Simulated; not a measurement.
## Ru (P6_3/mmc, 2 atoms in the cell): pressure against volume, fitted and tested on a withheld row

System: Ru (P6_3/mmc, 2 atoms in the cell), 2 Ru in the cell. From the study “Phonons of Ru (P6_3/mmc, 2 atoms in the cell) against volume”.

Method: DFT LDA, scalar-relativistic, plane waves, PAW; PAW set soft_1. Settings shared by all rows: cutoff 420 eV. The PAW files were made for PBE; the program adapts parts of them to the functional of the run, but their partial waves stay those of PBE, an approximation that was not tested in this session. Only the zone centre was solved, so an instability at another wavevector cannot show here.

Each row is one cell with its response, relaxed at fixed volume as far as symmetry leaves anything free; energies are extrapolated to zero smearing, and E0 is that at rest; shape and atoms are relaxed in each cell where symmetry leaves them free; all runs use 18×18×12 k points and Methfessel-Paxton smearing of 0.2 eV.

Results; the value marked ? is withheld:

```
volume (Å³/atom)  pressure (GPa)
          11.778           49.61
           12.04           37.29
          12.302               ?
          12.563           16.51
          12.825            7.78
          12.956            3.78
          13.087            0.00
          13.349           -6.93
           13.61          -13.09
          13.872          -18.57
```

**Question.** What pressure should the row at volume = 12.302 Å³/atom hold? Fit a suitable law to the other rows.

**Law.** The bulk modulus is B = −dP/d ln V, and it changes with volume, so the pressure is fitted as a parabola in u = ln(V/12.956). In symbols, P = c0 + c1 u + c2 u², with pressure in GPa.

**Fit.** Least squares on 9 rows gives c0 = 3.7474, c1 = -389.588 and c2 = 947.009.

```
volume (Å³/atom)          u  computed      fit  computed − fit
          11.778  -0.095326     49.61   49.491           0.119
           12.04  -0.073325     37.29   37.405          -0.115
          12.563  -0.030803     16.51   16.646          -0.136
          12.825  -0.010163      7.78    7.804          -0.024
          12.956          0      3.78    3.747           0.033
          13.087    0.01006      0.00   -0.076           0.076
          13.349   0.029882     -6.93   -7.049           0.119
           13.61   0.049246    -13.09  -13.142           0.052
          13.872   0.068313    -18.57  -18.447          -0.123
```

At V = 12.956, where u = 0, the slope gives B = −dP/d ln V = 390 GPa. The fit crosses zero pressure at u = 0.00985, V = 13.08 Å³/atom.

**Prediction.** At volume = 12.302 Å³/atom, u = -0.051797, so the law predicts 26.468 GPa. The computed value is 26.30 GPa, 0.168 below the prediction (0.6 % of it). The row lies between fitted rows, so this is an interpolation. The miss is 1.7 times the rms residual of the fit, 0.097.

Wall times in the study that this comes from, which may hold more runs than are used here (LDA, Ru, 2 atoms, cutoff 420 eV), all on 4 threads of AMD EPYC 9B45 (Zen 5), shared host:

| run | k-mesh | runs | wall time |
| --- | --- | --- | --- |
| cell relaxation | 9×9×6 | 1 | 0.9 s |
| cell relaxation | 18×18×10 | 1 | 2.3 s |
| cell relaxation | 18×18×12 | 10 | 2.2 to 3.4 s each |
| DFPT phonons | 18×18×12 | 10 | 8.8 to 9.8 s each |

[Logs are printed without paths, hosts, clocks, repeated set-up lines and the standing remarks that a program may print on its own settings, such as how far it seeks lower states.]

[Hosts, paths, dates, database ids (printed as entryN), source tags and the programs' standing remarks are cut or masked in the printed files.]
